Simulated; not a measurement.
# Cost against accuracy in the optics of BiSb (model structure), part 2 of 2

Aim: to see which settings the spectrum of BiSb (model structure) depends on, and what each costs. The cell was made here by substitution or stacking, whether or not such a phase is known.

DFT, PBE, plane-wave PAW, default files, scalar-relativistic, independent-particle optical response without local fields.

So far. Step 4 (Functional PBEsol): The static polarisability goes from 7.32 to 7.52 Å, the least direct gap goes from 0.978 to 0.949 eV, the onset goes from 0.978 to 0.949 eV and the strongest peak goes from 3.18 to 3.16 eV, at about the same cost. Step 5 (Coarser mesh, 6×6×1): The static polarisability stays at 7.32 Å, the least direct gap stays at 0.978 eV, the onset stays at 0.978 eV and the strongest peak stays at 3.18 eV, in 35 % of the base run's time.

**6. A changed input**

In this try the input is made faulty on purpose, to show what that does.

The cell differs from the one that the last finished run ended in (a 4.243 → 2.970 Å, b 4.243 → 2.970 Å, c 26.866 → 18.806 Å).

The input, input.yaml:

```yaml
crystal:
  lattice:
    - [2.97044617, 0.0, 0.0]
    - [1.48522309, 2.57248185, 0.0]
    - [0.0, 0.0, 18.80629]
  atoms:
    - { symbol: Bi, position: [0.0, 0.0, 0.2924935331] }
    - { symbol: Sb, position: [0.6666666667, 0.6666666667, 0.3548726485] }
  periodic: [true, true, false]
kpoints:
  mp_grid: { grid: [7, 7, 1] }
scf:
  occupations: { method: fixed }
  max_iter: 80
hamiltonian:
  xc: pbe
  pseudopotentials: { kind: paw }
output:
  optics:
    e_range: [0, 10]
    de: 0.05
    sigma: 0.15
    nscf_kmesh: { grid: [15, 15, 1] }
    bands: { spectra_wanted_up_to: 10 }
```

The run is started by

```console
$ dft run input.yaml --threads 4 --pin off --max-ram 8192MiB --backend cpu --events-out ev --progress --plain --runs-dir out
```

Numbers of over 12 decimals in the logs are rounded to 6 here.

What it wrote:

```text
Warning: crystal.periodic: the lattice vector that does not repeat stood 0.000° off the slab's normal, 18.806 Å along it as the deck builds it. The run solves the slab on a vector along the normal, 26.146 Å long, with every atom where it was (on the deck's vector they left 17.63 Å outside them, and the widest stretch free of ions among them is 1.17 Å). A fractional position that the run reports is one of the run's ce [...]
crystal.periodic: the lattice vector that does not repeat stood 0.000° off the slab's normal, 18.806 Å along it as the deck builds it. The run solves the slab on a vector along the normal, 26.146 Å long, with every atom where it was (on the deck's vector they left 17.63 Å outside them, and the widest stretch free of ions among them is 1.17 Å). A fractional position that the run reports is one of the run's cell, which [...]
Engine: dft, x86_64-unknown-linux-gnu
Pseudopotentials: kind: paw
Pseudopotential: Bi, paw, valence charge 15, recommended cutoff 420 eV (normal), Bi.paw
Pseudopotential: Sb, paw, valence charge 15, recommended cutoff 420 eV (normal), Sb.paw
Functional definition: PBE
  parameter kappa = 0.804
  parameter beta = 0.066725
  exchange = pbe_x(kappa = kappa, mu = beta*pi^2/3)
  correlation = pbe_c(beta = beta)
Crystal: 2 atoms, lattice volume = 199.794 Å³
Basis set: ecut = 420 eV, 3807 PW (Γ)
Bands: 19, of which v1, the nominal top of the filled ones, is band 15 counted from 1 (14 counted from 0)
Symmetry: 6 space group operations
Space group: P3m1 (ITA 156), of the structure as read, at distance tolerance 5.8e-5 Å
k-points: 8 of 49 (time reversal used)
Non-local potential: Bi, projectors of the file, l = 0: 2, l = 1: 2, l = 2: 2, l = 3: 2
Non-local potential: Sb, projectors of the file, l = 0: 2, l = 1: 2, l = 2: 2, l = 3: 2
PAW form: soft (Blöchl's): semilocal exchange-correlation on the pseudo side does not see the compensation charge
PAW one-centre angular grid: Bi, 590 points (default); XC on 64 Gauss nodes
PAW one-centre angular grid: Sb, 590 points (default); XC on 64 Gauss nodes
Initial density: superposition of atomic densities (neutral atoms: chi_scale 0, normalization atom), corrected by the library's trained network
Initial wavefunctions: pseudopotential atomic-orbital guess
Functional: x = pbe(κ = 0.804, μ = 0.219515), c = pbe(β = 0.066725)
SCF iter   1: F=—  HF=-18856.899408 eV  |F-HF|=—  |Δ(HF+E_count)|=         —  Δρ=6.04e-3  dr2=7.95e-1  ethr=1.77e-3  ⟨swp⟩=14.1  Hψ=1396  notcnv=0  defer=17
preconditioner: auto → none  [insulator: Δε(μ)=0.182 eV  Ē_g=8.800 eV  n_scr=16 (ndim 8)  ℏωp=7.3 eV  f_vac=0.781  ε∞_Penn≈1.7]
SCF iter   2: F=—  HF=-18857.591641 eV  |F-HF|=—  |Δ(HF+E_count)|=   6.92e-1  Δρ=1.22e-2  dr2=5.88e0  ethr=1.77e-3  ⟨swp⟩=7.9  Hψ=645  notcnv=1  defer=20  recentre
[...]
WARN: a fill by count may have filled part of one level: at k-index 0 the highest filled band, -1.273474 eV, and the lowest empty band, -1.273474 eV, stand 2.576e-14 eV apart, within the solve's uncertainty, 3.162e-6 eV. If they are one level, whatever splits it, however little, can move the result. A smearing (`scf.occupations.method` with a `width`) well over the split that the run's distortions make, where the dec [...]
SCF 1 converged in 14 iterations: F = -18856.864085 eV  dr2 = 9.73e-12
[...]
NSCF: frozen V_eff on 27 k-points
WARN: output.optics: the band pass at 47 bands failed: optics analysis refused: output.optics: at fractional k = (0.000000, 0.000000, 0.000000) (k-point 0, solve channel 0) the direct gap between bands 14 and 15 (all counted from 0) is 1.865e-14 eV. It must reach both output.optics.direct_gap_floor, 1.000e-3 eV, and the eigensolver's uncertainty on these two levels, 1.169e-6 eV. The gap is under the eigensolver's unc [...]
NSCF: frozen V_eff on 27 k-points
WARN: output.optics: not made: optics analysis refused: output.optics: at fractional k = (0.000000, 0.000000, 0.000000) (k-point 0, solve channel 0) the direct gap between bands 14 and 15 (all counted from 0) is 1.110e-14 eV. It must reach both output.optics.direct_gap_floor, 1.000e-3 eV, and the eigensolver's uncertainty on these two levels, 1.428e-6 eV. The gap is under the eigensolver's uncertainty, and their sum  [...]
SCF converged after 14 iterations
Free energy (F): -18856.864085 eV
Harris-Foulkes:  -18856.864085 eV  (|F-HF|=2.55e-11)
Internal energy: -18856.864085 eV  (E = F + TS)
E sigma→0 (E₀):  -18856.864085 eV
Fermi energy:    -1.273474 eV
--- Per-component energies (eV) ---
  E_band       = -792.053688
  E_kinetic    = 566.681104
  E_local      = -62249.532064  (includes V_loc(G=0)·N_el)
  E_nonlocal   = 934.808783
  E_hartree    = 30501.748782
  E_xc         = -309.118141
  E_vxc        = -266.145893  (∫ρ·V_xc dr)
  E_paw        = -15241.706224  (= ΣΔE_a)
  E_vpaw       = -781.362641  (= ΣTr[D̂ρ^β])
  E_aug_tail   = -0.000436  (compensation charges beyond the density's cutoff)
  E_ewald      = 26940.254111
  E_smearing   = -0.000000  (= −TS)
  E_closure    = -0.000000  (closes the sum)
  Σ components = -18856.864085   (vs F -18856.864085, Δ=0.00e0)
--- Band table (eV; the first three rows and the last of 8) ---
  k-point 0: bands = [... 11 lower, -15.0277, -8.0103, -1.7641, -1.2735, -1.2735, -0.8472, -0.1167, 0.0904]
  k-point 1: bands = [... 11 lower, -14.5268, -7.4946, -5.6182, -3.3455, -1.3483, -0.6612, -0.3680, 0.4802]
  k-point 2: bands = [... 11 lower, -13.0596, -11.3653, -6.2892, -5.8557, -2.2714, -0.6767, 0.0302, 1.0776]
  k-point 7: bands = [... 11 lower, -15.6387, -13.2237, -9.3221, -6.7088, -4.2472, -0.5608, 2.0441, 2.6999]
  the weakly bound empty levels are not read free of the cell's end (no_gap_told)
Error: optics analysis refused: output.optics: at fractional k = (0.000000, 0.000000, 0.000000) (k-point 0, solve channel 0) the direct gap between bands 14 and 15 (all counted from 0) is 1.110e-14 eV. It must reach both output.optics.direct_gap_floor, 1.000e-3 eV, and the eigensolver's uncertainty on these two levels, 1.428e-6 eV. The gap is under the eigensolver's uncertainty, and their sum is under the floor. If t [...]
```

Wall time 9.8 s (4 threads of Intel Xeon Platinum 8488C (Sapphire Rapids), shared host); peak memory 0.6 GiB.

In the SCF lines HF is the Harris–Foulkes energy and dr2 the Hartree energy of the density residual, in eV; the loop may stop once dr2 is under the threshold and the program's other checks hold. Hψ counts applications of the Hamiltonian.

The run stopped after its SCF cycle had converged; no result of it is taken.

The program's message: “Error: optics analysis refused: output.optics: at fractional k = (0.000000, 0.000000, 0.000000) (k-point 0, solve channel 0) the direct gap between bands 14 and 15 (all counted from 0) is 1.110e-14 eV …”

The fault put into the input: a lattice far too small (crystal.lattice).

The cure is to go back to the base run's input.

**7. Spin-orbit coupling**

Does spin-orbit coupling matter here? It needs spinor wave functions, so it costs several times more.

This step: DFT, PBE, plane-wave PAW, default files, with spin-orbit coupling, independent-particle optical response without local fields.

input.yaml, the sections that differ from step 6:

```yaml
crystal:
  lattice:
    - [4.2434945339, 2.7e-09, 0.0]
    - [2.1217472646, 3.6749740685, 0.0]
    - [0.0, 0.0, 26.8661285731]
  atoms:
    - { symbol: Bi, position: [0.0, 0.0, 0.2924935331] }
    - { symbol: Sb, position: [0.6666666667, 0.6666666667, 0.3548726485] }
  periodic: [true, true, false]
scf:
  occupations: { method: fixed }
hamiltonian:
  xc: pbe
  pseudopotentials: { kind: paw_fr }
magnetization:
  noncollinear: true
  spin_orbit: true
# kpoints, output: as in step 6
```

What it wrote:

```text
[...]
Crystal: 2 atoms, lattice volume = 418.970 Å³
Basis set: ecut = 420 eV, 8159 PW (Γ)
Bands: 38, of which v1, the nominal top of the filled ones, is band 30 counted from 1 (29 counted from 0)
[...]
k-points: 8 of 49 (time reversal used)
[...]
SCF 1 converged in 11 iterations: F = -18925.061267 eV  dr2 = 7.15e-12
[...]
SCF converged after 11 iterations
Magnetization: |M| = 0.0000 μB,  M = (+0.0000, +0.0000, +0.0000) μB
[...]
Free energy (F): -18925.061267 eV
[...]
Fermi energy:    -4.009746 eV
[...]
(head of the table of spectra)
# eps_inf(xx yy zz) = 6.258503 6.258503 2.257943
# eps_inf_bands = all
# eps_inf_summed_bands(xx yy zz) = 6.229427 6.229427 2.229318
# eps_inf_completed(xx yy zz) = 6.258503 6.258503 2.257943
# k_sum = mesh_cells
# eps2_relative_error = 0.0006
# eps_inf_relative_error = 0.0038
# f_sum_n_eff(xx yy zz) = 13.850978 13.850978 13.887186 of n_electrons = 30.000000
# f_sum_n_eff_momentum_only(xx yy zz) = 9.232360 9.232360 9.244293
# n_bands = 113
# n_bands_set_by = photon_energy
# valid_up_to_ev = 15.164589
# evaluated_top_ev = 46.550000
# all_electron_strengths = true
# band_completion = completed
# lanczos_steps = 7
# wanted_up_to_ev = 10.000000
# change_inside_cells = 0.0003 (estimated)
```

Run time: 3.6 min. Hardware: 4 threads; peak memory 3.2 GiB; 14 min of CPU time.

This step gave:

* static polarisability along x: 11.24 Å
* onset (0.5 % absorbance, or the direct gap if higher): 0.3777 eV
* strongest absorbance peak: 3.378 eV
* peak absorbance: 13.89 %
* least direct gap on the mesh: 0.3777 eV
* bands summed: 113
* spectra valid up to: 15.16 eV
* program's estimate of the k-sum error in Im epsilon: 0.06 %
* electrons in the f-sum: 13.85

The absorbance of the free sheet has structure finer than the step of the table below, so its rows give means over 0.25 eV, whole bins alone (the curve runs from 0 to 10 eV). Peaks (eV: height): base run 2.100: 17.2, 3.200: 19.0, 6.550: 5.78; spin-orbit coupling 1.600: 12.3, 2.800: 13.4, 3.400: 13.8, 5.000: 8.23, 6.700: 5.27.

The runs together. The absorbance of the free sheet by photon energy; means over each step:

| photon energy (eV) | base run (%) | spin-orbit coupling (%) |
| --- | --- | --- |
| 0.25 | 0 | 0.294 |
| 0.50 | 1.5e-4 | 1.47 |
| 0.75 | 0.100 | 1.75 |
| 1.00 | 1.49 | 2.32 |
| 1.25 | 2.59 | 4.13 |
| 1.50 | 2.72 | 10.8 |
| 1.75 | 5.16 | 10.3 |
| 2.00 | 14.5 | 8.60 |
| 2.25 | 15.0 | 10.5 |
| 2.50 | 12.5 | 12.5 |
| 2.75 | 13.1 | 13.1 |
| 3.00 | 16.0 | 12.1 |
| 3.25 | 17.6 | 12.7 |
| 3.50 | 12.0 | 12.2 |
| 3.75 | 11.4 | 9.28 |
| 4.00 | 12.1 | 6.87 |
| 4.25 | 10.2 | 6.43 |
| 4.50 | 9.24 | 7.41 |
| 4.75 | 8.37 | 7.73 |
| 5.00 | 5.27 | 8.11 |
| 5.25 | 3.59 | 7.51 |
| 5.50 | 3.20 | 5.55 |
| 5.75 | 2.44 | 3.47 |
| 6.00 | 2.23 | 3.69 |
| 6.25 | 2.94 | 4.43 |
| 6.50 | 5.29 | 4.63 |
| 6.75 | 5.03 | 5.10 |
| 7.00 | 5.31 | 4.39 |
| 7.25 | 3.93 | 3.62 |
| 7.50 | 2.90 | 3.14 |
| 7.75 | 2.65 | 3.03 |
| 8.00 | 3.18 | 3.09 |
| 8.25 | 3.60 | 3.60 |
| 8.50 | 3.59 | 3.68 |
| 8.75 | 3.84 | 3.43 |
| 9.00 | 3.47 | 3.08 |
| 9.25 | 2.50 | 3.03 |
| 9.50 | 2.12 | 3.22 |
| 9.75 | 2.33 | 3.04 |

The static polarisability goes from 7.32 to 11.2 Å, the least direct gap goes from 0.978 to 0.378 eV, the onset goes from 0.978 to 0.378 eV and the strongest peak goes from 3.18 to 3.38 eV, at 6.4 times the base run's time.

**8. Sum at the mesh points, 13×13×1**

Without k·p interpolation the sum runs over the mesh points alone, as most programs do it; it is cheaper and noisier.

This step: DFT, PBE, plane-wave PAW, default files, scalar-relativistic, independent-particle optical response without local fields.

input.yaml, the sections that differ from step 7:

```yaml
hamiltonian:
  xc: pbe
  pseudopotentials: { kind: paw }
output:
  optics:
    e_range: [0, 10]
    de: 0.05
    sigma: 0.15
    nscf_kmesh: { grid: [13, 13, 1] }
    kdotp_interpolation: "off"
    bands: { spectra_wanted_up_to: 10 }
# crystal, kpoints, scf: as in step 7
# magnetization: removed
```

What it wrote:

```text
[...]
Crystal: 2 atoms, lattice volume = 418.970 Å³
Basis set: ecut = 420 eV, 8159 PW (Γ)
Bands: 19, of which v1, the nominal top of the filled ones, is band 15 counted from 1 (14 counted from 0)
[...]
k-points: 8 of 49 (time reversal used)
[...]
SCF 1 converged in 11 iterations: F = -18880.825346 eV  dr2 = 6.99e-13
[...]
SCF converged after 11 iterations
Free energy (F): -18880.825346 eV
[...]
Fermi energy:    -4.512148 eV
[...]
(head of the table of spectra)
# eps_inf(xx yy zz) = 4.716721 4.716721 2.325182
# eps_inf_bands = all
# eps_inf_summed_bands(xx yy zz) = 4.687779 4.687779 2.296744
# eps_inf_completed(xx yy zz) = 4.716721 4.716721 2.325182
# k_sum = mesh_points (output.optics.kdotp_interpolation: off)
# eps_inf_relative_error = 0.0925
# f_sum_n_eff(xx yy zz) = 13.910314 13.910314 13.900826 of n_electrons = 30.000000
# f_sum_n_eff_momentum_only(xx yy zz) = 9.329348 9.329348 9.284979
# n_bands = 55
# n_bands_set_by = photon_energy
# valid_up_to_ev = 15.421335
# evaluated_top_ev = 45.150000
# all_electron_strengths = true
# band_completion = completed
# lanczos_steps = 7
# wanted_up_to_ev = 10.000000
```

The job ended after 15 s (4 threads; peak memory 0.96 GiB; 56 s of CPU time).

Read-outs, printed or worked out from the files:

- static polarisability along x: 7.946 Å
- least direct gap on the mesh: 0.9780 eV
- bands summed: 55
- spectra valid up to: 15.42 eV
- electrons in the f-sum: 13.91

The sum runs over mesh points 0.13 Å⁻¹ apart with no interpolation, so peaks are partly noise of the mesh and static values carry its error.

The absorbance of the free sheet has structure finer than the step of the table below, so its rows give means over 0.5 eV, whole bins alone (the curve runs from 0 to 10 eV). Peaks (eV: height): base run 2.10: 17.2, 3.20: 19.0, 6.55: 5.78; sum at the mesh points, 13×13×1 1.00: 4.56, 2.05: 17.1, 2.65: 16.8, 3.10: 17.5, 4.05: 12.0, 4.60: 12.1, 6.85: 6.51.

The runs together. The absorbance of the free sheet by photon energy; means over each step:

```
photon energy (eV)  base run (%)  sum at the mesh points, 13×13×1 (%)
               0.5       0.00283                               0.0324
               1.0          1.43                                 2.41
               1.5          2.90                                 3.35
               2.0          13.0                                 12.5
               2.5          13.0                                 13.1
               3.0          16.0                                 15.5
               3.5          12.8                                 13.8
               4.0          11.7                                 11.0
               4.5          9.27                                 9.75
               5.0          5.49                                 4.74
               5.5          3.13                                 3.35
               6.0          2.31                                 2.30
               6.5          4.76                                 4.59
               7.0          4.98                                 5.02
               7.5          2.98                                 3.24
               8.0          3.18                                 3.08
               8.5          3.62                                 3.63
               9.0          3.39                                 3.50
               9.5          2.19                                 2.00
```

The static polarisability goes from 7.32 to 7.95 Å and the least direct gap stays at 0.978 eV, in 45 % of the base run's time.

**9. The ladder**

Missteps, static runs and runs along another axis are left out of this table.

Times are for 4 threads of Intel Xeon Platinum 8488C (Sapphire Rapids), shared host. The series side by side:

| no. | run | static polarisability along x (Å) | least direct gap on the mesh (eV) | time | memory (GiB) |
| --- | --- | --- | --- | --- | --- |
| 1 | spectrum | 7.322 | 0.9780 | 33 s | 1.6 |
| 2 | functional PBEsol | 7.520 | 0.9488 | 32 s | 1.6 |
| 3 | coarser mesh, 6×6×1 | 7.323 | 0.9780 | 12 s | 1.0 |
| 4 | spin-orbit coupling | 11.24 | 0.3777 | 3.6 min | 3.2 |
| 5 | sum at the mesh points, 13×13×1 (k not converged) | 7.946 | 0.9780 | 15 s | 0.96 |

**10. Results**

| Quantity | Value |
| --- | --- |
| static polarisability along x | 7.32 Å |
| onset (0.5 % absorbance, or the direct gap if higher) | 0.978 eV |
| strongest absorbance peak | 3.18 eV |
| peak absorbance | 19.1 % |

What this shows: The static polarisability, missteps apart, moves most in “spin-orbit coupling” (+54 %), “sum at the mesh points, 13×13×1” (+9 %) and “functional PBEsol” (+3 %). It changes by under 1 % in “coarser mesh, 6×6×1”. Lines 0.15 eV wide carry a tail of absorption under the direct gap, past the threshold already at 0.89 eV. Across the runs of step 9 the static polarisability along x runs from 7.32 Å (spectrum) to 11.2 Å (spin-orbit coupling), while the wall time spans a factor of 19. Excitons and phonon-assisted transitions are missing, and so are local fields; PBE gaps are as a rule too small, which pulls the onset down and the polarisability up, while the missing spin-orbit coupling works the other way with such heavy atoms. In the base run ε includes the program's bounded estimate of what the bands above those summed add. Spin-orbit coupling is left out of the base run although heavy atoms are present. In the base run the cell is 26.9 Å high, and the in-plane polarisability is (ε − 1) times that height over 4π; a run in another cell uses its own height.

[Logs are printed without paths, hosts, clocks, repeated set-up lines and the standing remarks that a program may print on its own settings, such as how far it seeks lower states.]

[Hosts, paths, dates, database ids (printed as entryN), source tags and the programs' standing remarks are cut or masked in the printed files.]
